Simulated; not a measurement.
# SnTe (puckered monolayer (GeS type)): band gap by G0W0 on HSE06

Wanted: the fundamental gap of SnTe (puckered monolayer (GeS type)) with a many-body correction, and what it costs.

Calculated with the unnamed code; HSE06, then G0W0 on it, plane waves, PAW.

**What was measured.**

- Gap 1.67 eV: quasiparticle gap from dI/dV band edges; scanning tunneling spectroscopy; 1.8 K; monolayer (MBE-grown SnTe perimeter of SnTe/PbTe lateral heterostructure) on graphene on 6H-SiC(0001) (“Vortex‐Oriented Ferroelectric Domains in SnTe/PbTe Monolayer Lateral Heterostructures”, 2021, pmc:11469125).

### 1. Set-up

The cell holds 4 atoms: 2 Sn and 2 Te. Its edges and angles: a = 4.559 Å, b = 4.562 Å, c = 29.500 Å, α = 90.0°, β = 90.0°, γ = 90.0°. Vacuum lies along c.

The structure was relaxed with PBE. The runs that relaxed it are not among those shown. Spin-orbit coupling is left out unless a step names it. The default PAW set here is soft_2. Its files were made with PBE. The Coulomb interaction is cut off across the vacuum.

### 2. The starting point: HSE06

The screened hybrid is the usual rung above semilocal functionals: a quarter of exact exchange, cut off beyond a few ångström.

This step: DFT, HSE06, plane waves, PAW.

Contents of input.yaml:

```yaml
crystal:
  lattice:
    - [4.5594486497, 0.0, 0.0]
    - [0.0, 4.5616783254, 0.0]
    - [0.0, 0.0, 29.5]
  atoms:
    - { symbol: Sn, position: [0.0553144511, 0.0, 0.5452180727] }
    - { symbol: Te, position: [0.5446855489, 0.5, 0.5535172982] }
    - { symbol: Sn, position: [0.5553144511, 0.5, 0.4547819273] }
    - { symbol: Te, position: [0.0446855489, 0.0, 0.4464827018] }
  periodic: [true, true, false]
kpoints:
  mp_grid: { grid: [4, 4, 1] }
  band_path:
    path:
      - [0.0, 0.0, 0.0]
      - [0.5, 0.0, 0.0]
      - [0.5, 0.5, 0.0]
      - [0.0, 0.5, 0.0]
      - [0.4, 0.0, 0.0]
    npoints: 1
hamiltonian:
  xc: hse06
scf:
  occupations: { method: fixed }
  n_extra_bands: 5
  convergence: { dr2_threshold: 1.0e-10 }
output:
  eigenvalues: true
```

Started as:

```sh
> dft run input.yaml --threads 3 --pin off --max-ram 92160MiB --backend cuda --events-out ev --progress --plain --runs-dir out --devices 1 --max-vram 13GiB
```

Numbers of over 12 decimals in the logs are rounded to 6 here.

Output:

```text
scf.n_extra_bands = 5 over 30 filled bands (N_el = 60.0): the run solves 35 bands
GPUs: using 1 of 1 available (devices: 1).
Engine: dft, x86_64-unknown-linux-gnu
Pseudopotentials: kind: paw
Pseudopotential: Sn, paw, valence charge 14, recommended cutoff 420 eV (normal), Sn.paw
Pseudopotential: Te, paw, valence charge 16, recommended cutoff 420 eV (normal), Te.paw
Functional definition: HSE06
  parameter a = 0.25
  parameter omega = 0.11/bohr
  exchange = pbe_x - a*pbe_x_sr(omega) + a*exact_x_sr(omega)
  correlation = pbe_c
davidson cushion auto → on  (no smearing: the cushion is to keep the highest requested band from converging to the state above it; pin scf.eigensolver.cushion to override)
device memory: the entry about to start is reckoned to put 4.4 GiB on a device that reports 67.9 GiB free (of which the cap on the GPU budget leaves the run 13.0 GiB)
GPU FFT provider: cuFFT
GPU libraries: cuBLAS 13.8.2, cuFFT 12.4.0, cuSOLVER 12.3.4
Crystal: 4 atoms, lattice volume = 613.563 Å³
Basis set: ecut = 420 eV, 11979 PW (Γ)
Bands: 35, of which v1, the nominal top of the filled ones, is band 30 counted from 1 (29 counted from 0)
Symmetry: 4 space group operations
Space group: Pmn21 (ITA 31), of the structure as read, at distance tolerance 8.5e-5 Å
k-points: 9 of 16 (time reversal used)
Non-local potential: Sn, projectors of the file, l = 0: 2, l = 1: 2, l = 2: 2, l = 3: 2
Non-local potential: Te, projectors of the file, l = 0: 2, l = 1: 2, l = 2: 2, l = 3: 2
PAW form: soft (Blöchl's): semilocal exchange-correlation on the pseudo side does not see the compensation charge
PAW frozen core: Sn, regenerated for the run's functional, and the local potential with it (the file was generated under x = pbe(κ = 0.804, μ = 0.219515), c = pbe(β = 0.066725))
PAW frozen core: Te, regenerated for the run's functional, and the local potential with it (the file was generated under x = pbe(κ = 0.804, μ = 0.219515), c = pbe(β = 0.066725))
PAW one-centre angular grid: Sn, 590 points (default); XC on 64 Gauss nodes
PAW one-centre angular grid: Te, 590 points (default); XC on 64 Gauss nodes
Initial density: superposition of atomic densities (neutral atoms: chi_scale 0, normalization atom), corrected by the library's trained network
Initial wavefunctions: pseudopotential atomic-orbital guess
GPU buffer pool allocated for 204800 grid points (all kernels)
GPU transforms: local potential and band sums: pruned to the plane-wave sphere, on 32×32×200
Functional: x = pbe(κ = 0.804, μ = 0.219515), c = pbe(β = 0.066725), warm-up for x = pbe(κ = 0.804, μ = 0.219515) + 0.25 (exact − pbe) at short range (hse, ω = 0.207870 Å⁻¹), c = pbe(β = 0.066725); HSE06 as pw.x's `hse` composes it (authors' and Libxc's form: `xc: wpbeh`)
SCF iter   1: F=—  HF=-26009.271136 eV  |F-HF|=—  |Δ(HF+E_count)|=         —  Δρ=8.03e-4  dr2=3.54e-2  ethr=1.77e-3  ⟨swp⟩=9.9  Hψ=1344  notcnv=0
preconditioner: auto → none  [insulator: Δε(μ)=1.460 eV  Ē_g=7.317 eV  n_scr=60 (ndim 8)  ℏωp=6.7 eV  f_vac=0.748]
SCF iter   2: F=—  HF=-26009.269751 eV  |F-HF|=—  |Δ(HF+E_count)|=   1.38e-3  Δρ=8.14e-4  dr2=1.75e-2  ethr=5.89e-5  ⟨swp⟩=6.0  Hψ=1022  notcnv=0  defer=1
iter 3 solved again at ethr=1.45e-6 eV; its pass at ethr=2.92e-5 eV (dr2=8.70e-4 eV) is discarded
SCF iter   3: F=—  HF=-26009.266130 eV  |F-HF|=—  |Δ(HF+E_count)|=   3.62e-3  Δρ=2.38e-4  dr2=8.94e-4  ethr=1.45e-6  ⟨swp⟩=4.0  Hψ=1610  notcnv=0  defer=1
SCF iter   4: F=-26009.266446 eV  HF=-26009.266429 eV  |F-HF|=1.68e-5  |Δ(HF+E_count)|=   2.99e-4  Δρ=8.64e-5  dr2=8.52e-5  ethr=1.45e-6  ⟨swp⟩=4.3  Hψ=813  notcnv=0
SCF 1 stopped early in 4 iterations: F = -26009.266446 eV  dr2 = 8.52e-5
  greatest PAW one-centre occupation: 0.998 electrons in one spin orbital (limit 2), on the Te atom at site 1 (counted from 0), in its partial waves of l = 2
device memory: the entry about to start is reckoned to put 5.5 GiB (of the 5.6 GiB reckoned in all, the device holds 0.1 GiB already) on a device that reports 65.5 GiB free (of which the cap on the GPU budget leaves the run 12.9 GiB)
GPU FFT provider: cuFFT
GPU libraries: cuBLAS 13.8.2, cuFFT 12.4.0, cuSOLVER 12.3.4
Initial density: handed on by an earlier stage of this run
Initial wavefunctions: those handed on with the density
GPU buffer pool allocated for 204800 grid points (all kernels)
GPU transforms: local potential and band sums: pruned to the plane-wave sphere, on 32×32×200
Functional: x = pbe(κ = 0.804, μ = 0.219515) + 0.25 (exact − pbe) at short range (hse, ω = 0.207870 Å⁻¹), c = pbe(β = 0.066725); HSE06 as pw.x's `hse` composes it (authors' and Libxc's form: `xc: wpbeh`)
Exchange kernel: α = 0.2500, screened, ω = 0.2079 Å⁻¹, Wigner–Seitz truncation, v(0) = 1044.2338 eV·Å³, q-mesh 4×4×1, nearest image of the exchange supercell L = 18.24 Å, pair-density grid 24×24×125, without the augmentation charges, whose exchange is taken in its separable form by FFT convolution over the k-point mesh (sized by the pseudopotential files, 32×32×200 at the most), smooth part of the exact exchange by density-matrix convolution in up to 8.55 GiB of GPU memory as planned if the GPU has room (build and FFT work areas not counted)
Frozen-core exchange: fock
SCF iter   1: F=—  HF=-26026.239398 eV  |F-HF|=—  |Δ(HF+E_count)|=         —  Δρ=2.07e-3  dr2=3.11e-2  ethr=1.42e-6  ⟨swp⟩=10.6  Hψ=1708  notcnv=0
preconditioner: auto → none  [insulator: Δε(μ)=1.815 eV  Ē_g=8.315 eV  n_scr=60 (ndim 8)  ℏωp=6.7 eV  f_vac=0.750]
SCF iter   2: F=—  HF=-26026.230355 eV  |F-HF|=—  |Δ(HF+E_count)|=   9.04e-3  Δρ=7.95e-4  dr2=5.07e-3  ethr=1.42e-6  ⟨swp⟩=5.0  Hψ=1372  notcnv=0
SCF iter   3: F=—  HF=-26026.240459 eV  |F-HF|=—  |Δ(HF+E_count)|=   1.01e-2  Δρ=5.54e-4  dr2=1.75e-3  ethr=1.42e-6  ⟨swp⟩=5.0  Hψ=1167  notcnv=0
SCF iter   4: F=—  HF=-26026.240086 eV  |F-HF|=—  |Δ(HF+E_count)|=   3.73e-4  Δρ=2.45e-4  dr2=5.23e-4  ethr=1.42e-6  ⟨swp⟩=3.1  Hψ=736  notcnv=0
SCF iter   5: F=—  HF=-26026.239968 eV  |F-HF|=—  |Δ(HF+E_count)|=   1.18e-4  Δρ=4.73e-5  dr2=9.10e-5  ethr=7.07e-7  ⟨swp⟩=3.3  Hψ=796  notcnv=0
SCF iter   6: F=—  HF=-26026.240363 eV  |F-HF|=—  |Δ(HF+E_count)|=   3.95e-4  Δρ=7.14e-5  dr2=9.64e-5  ethr=1.72e-8  ⟨swp⟩=6.3  Hψ=1211  notcnv=0  defer=2
SCF iter   7: F=-26026.240336 eV  HF=-26026.240337 eV  |F-HF|=5.39e-7  |Δ(HF+E_count)|=   2.63e-5  Δρ=1.12e-5  dr2=6.73e-6  ethr=1.72e-8  ⟨swp⟩=4.4  Hψ=1021  notcnv=0
SCF 2 stopped early in 7 iterations: F = -26026.240336 eV  dr2 = 6.73e-6
hybrid outer 1: dexx = +1.249e-2 eV, tail = 1.96e-4 eV
GPU FFT provider: cuFFT
GPU libraries: cuBLAS 13.8.2, cuFFT 12.4.0, cuSOLVER 12.3.4
GPU buffer pool allocated for 204800 grid points (all kernels)
GPU transforms: local potential and band sums: pruned to the plane-wave sphere, on 32×32×200
Exchange kernel: α = 0.2500, screened, ω = 0.2079 Å⁻¹, Wigner–Seitz truncation, v(0) = 1044.2338 eV·Å³, q-mesh 4×4×1, nearest image of the exchange supercell L = 18.24 Å, pair-density grid 24×24×125, without the augmentation charges, whose exchange is taken in its separable form by FFT convolution over the k-point mesh (sized by the pseudopotential files, 32×32×200 at the most), smooth part of the exact exchange by density-matrix convolution in up to 8.55 GiB of GPU memory as planned if the GPU has room (build and FFT work areas not counted)
Frozen-core exchange: fock
SCF iter   1: F=—  HF=-26026.239869 eV  |F-HF|=—  |Δ(HF+E_count)|=         —  Δρ=1.43e-5  dr2=1.96e-6  ethr=1.64e-6  ⟨swp⟩=3.4  Hψ=709  notcnv=0
preconditioner: auto → none  [insulator: Δε(μ)=1.812 eV  Ē_g=8.303 eV  n_scr=60 (ndim 8)  ℏωp=6.7 eV  f_vac=0.751]
SCF iter   2: F=—  HF=-26026.239874 eV  |F-HF|=—  |Δ(HF+E_count)|=   5.40e-6  Δρ=9.58e-6  dr2=7.36e-7  ethr=2.84e-9  ⟨swp⟩=6.1  Hψ=1249  notcnv=0  defer=1
iter 3 solved again at ethr=9.58e-11 eV; its pass at ethr=1.03e-9 eV (dr2=5.75e-8 eV) is discarded
SCF iter   3: F=—  HF=-26026.239874 eV  |F-HF|=—  |Δ(HF+E_count)|=   1.83e-7  Δρ=3.71e-6  dr2=9.74e-8  ethr=9.58e-11  ⟨swp⟩=4.0  Hψ=1545  notcnv=0
SCF iter   4: F=—  HF=-26026.239874 eV  |F-HF|=—  |Δ(HF+E_count)|=   2.93e-7  Δρ=1.55e-6  dr2=3.33e-8  ethr=9.52e-11  ⟨swp⟩=5.8  Hψ=1155  notcnv=0
SCF iter   5: F=—  HF=-26026.239874 eV  |F-HF|=—  |Δ(HF+E_count)|=   7.93e-9  Δρ=3.15e-7  dr2=1.12e-9  ethr=5.12e-11  ⟨swp⟩=4.1  Hψ=817  notcnv=0
SCF iter   6: F=—  HF=-26026.239874 eV  |F-HF|=—  |Δ(HF+E_count)|=   6.61e-9  Δρ=2.19e-7  dr2=7.62e-10  ethr=1.34e-12 (applied; sched 1.00e-12)  ⟨swp⟩=7.2  Hψ=1222  notcnv=0
SCF iter   7: F=-26026.239874 eV  HF=-26026.239874 eV  |F-HF|=1.89e-10  |Δ(HF+E_count)|=  2.91e-10  Δρ=2.76e-8  dr2=3.65e-11  ethr=1.00e-12  ⟨swp⟩=4.0  Hψ=834  notcnv=0
SCF 3 converged in 7 iterations: F = -26026.239874 eV  dr2 = 3.65e-11
hybrid outer 2: dexx = +1.802e-6 eV, tail = 4.51e-8 eV, Δε = 3.53e-3 eV (about 1.14e-4 eV left of the loop's levels)
device memory: the entry about to start is reckoned to put 1.6 GiB on a device that reports 70.5 GiB free (of which the cap on the GPU budget leaves the run 13.0 GiB)
NSCF: frozen V_eff on 5 k-points
hybrid SCF converged: 2 outer / 14 inner (+4 warm-up), last move |dexx| = 1.80e-6 eV, tail = 4.51e-8 eV
Stability not checked: this state was not tested for a lower state beside it, because the functional holds exact exchange (a hybrid, or Hartree-Fock), whose exchange loop this test does not read (fock_operator; see scf.lower_state_search)
Free energy (F): -26026.239874 eV
Frozen-core exchange: fock
Harris-Foulkes:  -26026.239874 eV  (|F-HF|=1.89e-10)
Internal energy: -26026.239874 eV  (E = F + TS)
E sigma→0 (E₀):  -26026.239874 eV
Fermi energy:    -4.772870 eV
--- Per-component energies (eV) ---
  E_band       = -1629.567430
  E_kinetic    = 727.581858
  E_local      = -92042.649362  (includes V_loc(G=0)·N_el)
  E_nonlocal   = -690.976201
  E_hartree    = 46179.668368
  E_xc         = -801.265922
  E_vxc        = -320.552906  (∫ρ·V_xc dr)
  E_exx        = -162.316046  (= α·E_x^exact, valence–valence)
  E_paw        = -17659.657983  (= ΣΔE_a)
  E_vpaw       = -1337.674774  (= ΣTr[D̂ρ^β])
  E_aug_tail   = -0.000397  (compensation charges beyond the density's cutoff)
  E_ewald      = 38423.219483
  E_core_change = 0.156327  (= ΣΔE_core)
  E_smearing   = -0.000000  (= −TS)
  E_closure    = -0.000000  (closes the sum)
  Σ components = -26026.239874   (vs F -26026.239874, Δ=0.00e0)
--- Band table (eV; the first three rows and the last of 9) ---
  k-point 0: bands = [... 26 lower, -7.7517, -6.5009, -6.4872, -5.6175, -2.5446, -1.0729, -0.4285, -0.1655, ... 1 higher]
  k-point 1: bands = [... 26 lower, -6.9170, -6.1087, -5.7824, -5.1481, -2.6008, -2.1152, -2.0477, -1.0442, ... 1 higher]
  k-point 2: bands = [... 26 lower, -6.0851, -6.0851, -4.7729, -4.7729, -2.9605, -2.9605, -2.9152, -2.9152, ... 1 higher]
  k-point 8: bands = [... 26 lower, -8.1693, -8.1693, -6.5800, -6.5800, -1.0784, -1.0784, -0.4829, -0.4829, ... 1 higher]
  the weakly bound empty levels are not read free of the cell's end (exact_exchange)
```

It took 28 s on 1 × NVIDIA H100 80GB HBM3 (shared by 6 runs) with 3 threads of AMD EPYC 7R13 (Zen 3), shared host; peak memory 1.7 GiB.

Reading the cycles: dr2 is the Hartree energy of the density residual (eV), the measure of convergence; HF is the Harris–Foulkes estimate of the energy, which meets the free energy F at convergence.

Numbers from this step:

| Quantity | Value |
| --- | --- |
| gap | 1.030 eV |
| valence top at | k = (0.400, 0.000, 0.000) |
| conduction bottom at | k = (0.400, 0.000, 0.000) |
| least direct gap | 1.030 eV |
| cell height | 29.5 Å |
| thickness between outer atoms | 3.158 Å |
| ionisation potential (top face) | 4.333 eV |
| electron affinity (top face) | 3.304 eV |
| exact-exchange fraction | 0.25 |

The gap is direct, at (0.400, 0.000, 0.000).

(Continued in part 2 of 2.)

[Paths, hosts, dates, memory and timing lines, banners, echoed tables and standing remarks are left out of the program output.]

[Logs are printed without paths, hosts, clocks, repeated set-up lines and the standing remarks that a program may print on its own settings, such as how far it seeks lower states.]

[Runs of the session that timed out or met a known fault of the program may be left out.]

[Cells called generated may have been cut or substituted from an entry of the Crystallography Open Database or the Materials Project.]

[Hosts, paths, dates, database ids (printed as entryN), source tags and the programs' standing remarks are cut or masked in the printed files.]
